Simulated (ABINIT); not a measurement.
**Quasiparticle gap of CsBH4 (F-43m) in ABINIT**

How does a plane-wave GW calculation on CsBH4 (F-43m) run from the first input to the gap?

Main program and level: ABINIT 10.8.3; LDA and many-body steps on it, plane waves.

## (1) Starting point

Symmetry: F-43m, No. 216, cubic system. Conventional cell: a = 7.332 Å, b = 7.332 Å, c = 7.332 Å, α = 90.00°, β = 90.00°, γ = 90.00°. Cs has 12 H at 3.12 Å and 6 B at 3.67 Å nearest. B has 4 H at 1.23 Å and 6 Cs at 3.67 Å nearest. H has 1 B at 1.23 Å and 3 H at 2.00 Å and 3 Cs at 3.12 Å nearest. Farther neighbours are not listed.

The cell and positions are those that the Materials Project relaxed with its own functionals (PBE, PBE+U or r2SCAN), kept fixed. Spin-orbit coupling is left out unless a step names it.

## (2) Ground state

This step: ABINIT 10.8.3; DFT, LDA, plane waves, norm-conserving pseudopotentials.

The ground-state density comes first.

run.abi

```
acell 3*1.0 Angstrom
rprim 
  0.000000000000 3.665985860000 3.665985860000
  3.665985860000 0.000000000000 3.665985860000
  3.665985860000 3.665985860000 0.000000000000
ntypat 3
znucl 55 5 1
natom 6
typat 1 2 3 3 3 3
xred 
  0.000000000000 0.000000000000 0.000000000000
  0.500000000000 0.500000000000 0.500000000000
  0.596621622500 0.596621622500 0.596621622500
  0.210135132500 0.596621622500 0.596621622500
  0.596621622500 0.596621622500 0.210135132500
  0.596621622500 0.210135132500 0.596621622500
pp_dirpath "pseudos"
pseudos "Cs.upf, B.upf, H.upf"
ecut 34
ngkpt 6 6 6
nshiftk 1
shiftk 0 0 0
kptopt 1
chksymbreak 0
nband 15
occopt 1
tolvrs 1e-10
nstep 60
prtwf 0
optforces 0
optstress 0
indata_prefix "in"
outdata_prefix "out"
tmpdata_prefix "tmp"
```

Command:

```bash
$ OMP_NUM_THREADS=1 mpirun -n 4 abinit run.abi > log
```

Numbers of over 12 decimals in the logs are rounded to 6 here.

What it wrote:

```text
.Version 10.8.3 of ABINIT. v10.8.2 released Aug 2026.

 Symmetries : space group F-4 3 m (#216); Bravais cF (face-center cubic)
================================================================================
 Values of the parameters that define the memory need of the present run
     intxc =       0    ionmov =       0      iscf =       7    lmnmax =       8
     lnmax =       8     mgfft =      54  mpssoang =       4    mqgrid =    3001
     natom =       6  nloc_mem =       1    nspden =       1   nspinor =       1
    nsppol =       1      nsym =      24    n1xccc =    2501    ntypat =       3
    occopt =       1   xclevel =       1
-    mband =          15        mffmem =           1         mkmem =           4
       mpw =        6315          nfft =      157464          nkpt =          16
================================================================================
  Rough estimation (10% accuracy) of disk space for files :
================================================================================

--------------------------------------------------------------------------------
------------- Echo of variables that govern the present computation ------------
--------------------------------------------------------------------------------
 -outvars: echo values of preprocessed input variables --------
            acell      1.8897261259E+00  1.8897261259E+00  1.8897261259E+00 Bohr

      chksymbreak           0
             ecut      3.40000000E+01 Hartree
-          fftalg         312

              ixc       -1012
              kpt      0.00000000E+00  0.00000000E+00  0.00000000E+00
                       1.66666667E-01  0.00000000E+00  0.00000000E+00
                       3.33333333E-01  0.00000000E+00  0.00000000E+00
                       5.00000000E-01  0.00000000E+00  0.00000000E+00
                       1.66666667E-01  1.66666667E-01  0.00000000E+00
                       3.33333333E-01  1.66666667E-01  0.00000000E+00
                       5.00000000E-01  1.66666667E-01  0.00000000E+00
                      -3.33333333E-01  1.66666667E-01  0.00000000E+00
                      -1.66666667E-01  1.66666667E-01  0.00000000E+00
   [... 5 further rows ...]
                      -3.33333333E-01  3.33333333E-01  1.66666667E-01
                      -3.33333333E-01  5.00000000E-01  1.66666667E-01
         kptrlatt        6    0    0      0    6    0      0    0    6
          kptrlen      5.87835623E+01
P           mkmem           4
            natom           6
            nband          15
            ngfft          54      54      54
             nkpt          16
            nstep          60
             nsym          24
           ntypat           3
              occ      2.000000  2.000000  2.000000  2.000000  2.000000  2.000000
                       2.000000  2.000000  0.000000  0.000000  0.000000  0.000000
[...]
optforces           0
        optstress           0
            prtwf           0
            rprim      0.0000000000E+00  3.6659858600E+00  3.6659858600E+00
[...]
spgroup         216

           tolvrs      1.00000000E-10

             xred      0.0000000000E+00  0.0000000000E+00  0.0000000000E+00
[...]
znucl       55.00000    5.00000    1.00000

================================================================================

 chkinp: Checking input parameters for consistency.

================================================================================
== DATASET  1 ==================================================================
-   mpi_nproc: 4, omp_nthreads: 1 (-1 if OMP is not activated)

--- !DatasetInfo
iteration_state: {dtset: 1, }
dimensions: {natom: 6, nkpt: 16, mband: 15, nsppol: 1, nspinor: 1, nspden: 1, mpw: 6315, }
cutoff_energies: {ecut:  34.0, pawecutdg:  -1.0, }
electrons: {nelect:   1.60000000E+01, charge:   0.00000000E+00, occopt:   1.00000000E+00, tsmear:   1.00000000E-02, }

 Real(R)+Recip(G) space primitive vectors, cartesian coordinates (Bohr,Bohr^-1):
 R(1)=  0.0000000  6.9277093  6.9277093  G(1)= -0.0721739  0.0721739  0.0721739
 R(2)=  6.9277093  0.0000000  6.9277093  G(2)=  0.0721739 -0.0721739  0.0721739
 R(3)=  6.9277093  6.9277093  0.0000000  G(3)=  0.0721739  0.0721739 -0.0721739
 Unit cell volume ucvol=  6.6496526E+02 bohr^3
 Angles (23,13,12)=  6.00000000E+01  6.00000000E+01  6.00000000E+01 degrees

 getcut: wavevector=  0.0000  0.0000  0.0000  ngfft=  54  54  54
         ecut(hartree)=     34.000   => boxcut(ratio)=   2.10055

--- Pseudopotential description ------------------------------------------------
- Cs Generated using ONCVPSP code by D. R. Hamann
- 55.00000   9.00000  201201                  znucl, zion, pspdat
12 -1012 3 -1 2328                            pspcod,pspxc,lmax,lloc,mmax
     nproj     2     2     2     2
  pspatm : epsatm=   21.68725381
         --- l  ekb(1:nproj) -->
[...]
pspatm: atomic psp has been read  and splines computed

- B Generated using ONCVPSP code by D. R. Hamann
-  5.00000   3.00000  180309                  znucl, zion, pspdat
12 -1012 1 -1 1498                            pspcod,pspxc,lmax,lloc,mmax
     nproj     2     2     0     0
  pspatm : epsatm=    3.19369156
         --- l  ekb(1:nproj) -->
[...]
pspatm: atomic psp has been read  and splines computed

- H Generated using ONCVPSP code by D. R. Hamann
-  1.00000   1.00000  180309                  znucl, zion, pspdat
12 -1012 1 -1 1180                            pspcod,pspxc,lmax,lloc,mmax
     nproj     2     1     0     0
  pspatm : epsatm=    0.35439867
         --- l  ekb(1:nproj) -->
[...]
1   -0.275071
 pspatm: atomic psp has been read  and splines computed

   4.20776641E+02                                ecore*ucvol(ha*bohr**3)
--------------------------------------------------------------------------------

_setup2: Arith. and geom. avg. npw (full set) are    6294.690    6294.675

================================================================================

--- !BeginCycle
iteration_state: {dtset: 1, }
solver: {iscf: 7, nstep: 60, nline: 4, wfoptalg: 0, }
tolerances: {tolvrs: 1.00E-10, }

     iter   Etot(hartree)      deltaE(h)  residm     vres2
 ETOT  1  -28.609220240205    -2.861E+01 2.614E-02 2.042E+03
 ETOT  2  -28.766255945316    -1.570E-01 2.249E-02 5.237E+01
 ETOT  3  -28.772993362620    -6.737E-03 1.209E-03 2.290E+01
 ETOT  4  -28.774452862985    -1.460E-03 1.179E-03 1.677E-01
 ETOT  5  -28.774463527331    -1.066E-05 4.108E-04 2.440E-02
 ETOT  6  -28.774464174025    -6.467E-07 3.579E-04 4.599E-03
 ETOT  7  -28.774464457313    -2.833E-07 1.730E-04 2.196E-04
 ETOT  8  -28.774464488284    -3.097E-08 1.692E-04 4.476E-06
 ETOT  9  -28.774464490208    -1.924E-09 5.917E-05 9.873E-08
 ETOT 10  -28.774464490345    -1.372E-10 6.905E-05 1.108E-07
 ETOT 11  -28.774464490375    -2.963E-11 2.489E-05 2.131E-08
 ETOT 12  -28.774464490379    -4.121E-12 3.095E-05 1.115E-10
 ETOT 13  -28.774464490380    -1.048E-12 7.964E-06 4.672E-11

 At SCF step   13       vres2   =  4.67E-11 < tolvrs=  1.00E-10 =>converged.

--- !ResultsGS
iteration_state: {dtset: 1, }
comment   : Summary of ground state results
lattice_vectors:
- [  0.0000000,   6.9277093,   6.9277093, ]
- [  6.9277093,   0.0000000,   6.9277093, ]
- [  6.9277093,   6.9277093,   0.0000000, ]
lattice_lengths: [   9.79726,    9.79726,    9.79726, ]
lattice_angles: [ 60.000,  60.000,  60.000, ] # degrees, (23, 13, 12)
lattice_volume:   6.6496526E+02
convergence: {deltae: -1.048E-12, res2:  4.672E-11, residm:  7.964E-06, diffor:  0.000E+00, }
etotal    :  -2.87744645E+01
entropy   :   0.00000000E+00
fermie    :  -7.04169207E-02
cartesian_stress_tensor: null
pressure_GPa: null
xred      :
- [  0.0000E+00,   0.0000E+00,   0.0000E+00, Cs]
- [  5.0000E-01,   5.0000E-01,   5.0000E-01,  B]
- [  5.9662E-01,   5.9662E-01,   5.9662E-01,  H]
- [  2.1014E-01,   5.9662E-01,   5.9662E-01,  H]
- [  5.9662E-01,   5.9662E-01,   2.1014E-01,  H]
- [  5.9662E-01,   2.1014E-01,   5.9662E-01,  H]
cartesian_forces: null
force_length_stats: {min: null, max: null, mean: null, }

 Integrated electronic density in atomic spheres:
 ------------------------------------------------
 Atom  Sphere_radius  Integrated_density
[...]
================================================================================

 ----iterations are completed or convergence reached----

 Mean square residual over all n,k,spin=   87.612E-09; max=  79.644E-07
 reduced coordinates (array xred) for    6 atoms
[...]
0.500000000000      0.500000000000      0.500000000000
       0.596621622500      0.596621622500      0.596621622500
       0.210135132500      0.596621622500      0.596621622500
       0.596621622500      0.596621622500      0.210135132500
       0.596621622500      0.210135132500      0.596621622500
 rms dE/dt=  0.0000E+00; max dE/dt=  0.0000E+00; dE/dt below (all hartree)
    1       0.000000000000      0.000000000000      0.000000000000
    2       0.000000000000      0.000000000000      0.000000000000
    3       0.000000000000      0.000000000000      0.000000000000
    4       0.000000000000      0.000000000000      0.000000000000
    5       0.000000000000      0.000000000000      0.000000000000
    6       0.000000000000      0.000000000000      0.000000000000

 cartesian coordinates (angstrom) at end:
    1      0.000000     0.000000     0.000000
    2      3.665986     3.665986     3.665986
    3      4.374413     4.374413     4.374413
    4      4.374413     2.957559     2.957559
    5      2.957559     2.957559     4.374413
    6      2.957559     4.374413     2.957559
 length scales=  1.889726125908  1.889726125908  1.889726125908 bohr
              =  1.000000000000  1.000000000000  1.000000000000 angstroms
 prteigrs : about to open file out_EIG
 Fermi (or HOMO) energy (hartree) =  -0.07042   Average Vxc (hartree)=  -0.28010
 Eigenvalues (hartree) for nkpt=  16  k points:
 kpt#   1, nband= 15, wtk=  0.00463, kpt=  0.0000  0.0000  0.0000 (reduced coord)
  -0.75550   -0.26885   -0.26641   -0.26641   -0.26641   -0.07138   -0.07138   -0.07138
   0.13815    0.17559    0.17559    0.17559    0.22152    0.22152    0.27265
 prteigrs : prtvol=0 or 1, do not print more k-points.

--- !EnergyTerms
iteration_state     : {dtset: 1, }
comment             : Components of total free energy in Hartree
kinetic             :  9.43980549959944E+00
hartree             :  4.96165296798376E+00
xc                  : -9.45782627656058E+00
Ewald energy        : -1.87394809583916E+01
psp_core            :  6.32779888580177E-01
local_psp           : -1.86258035853320E+01
non_local_psp       :  3.01440797374079E+00
total_energy        : -2.87744644903799E+01
total_energy_eV     : -7.82993067268994E+02
band_energy         : -4.13567205246430E+00

== END DATASET(S) ==============================================================
================================================================================

 -outvars: echo values of variables after computation  --------
           etotal     -2.8774464490E+01
            nband          15
             nkpt          16
          spgroup         216
 [... the other variables as echoed above ...]

 Calculation completed.
```

Wall time 23 s (4 MPI ranks of Arm Neoverse V1, shared host); peak memory 0.44 GiB; 92 s of CPU time.

This step gave:

* total energy: -782.9931 eV
* gap: 5.297 eV
* k of the valence top: 0.5, 0.5, 0
* k of the conduction bottom: 0.5, 0.5, 0
* least direct gap: 5.297 eV

The gap is direct, at (0.500, 0.500, 0.000).

[end of part 1 of 3]

[Paths, hosts, dates, memory and timing lines, banners, echoed tables and standing remarks are left out of the program output.]

[Logs are printed without paths, hosts, clocks, repeated set-up lines and the standing remarks that a program may print on its own settings, such as how far it seeks lower states.]

[Runs of the session that timed out or met a known fault of the program may be left out.]

[Hosts, paths, dates, database ids (printed as entryN), source tags and the programs' standing remarks are cut or masked in the printed files.]

[G0W0 gaps are taken among the corrected bands and points alone; a level outside them can change the order at an edge.]

[Where the unnamed code stands beside ABINIT at settings called matched, ABINIT's density can come from a denser mesh and the files from another edition; pairs whose starting gaps differed by over 0.03 eV were left out, so agreement reads better than it is.]
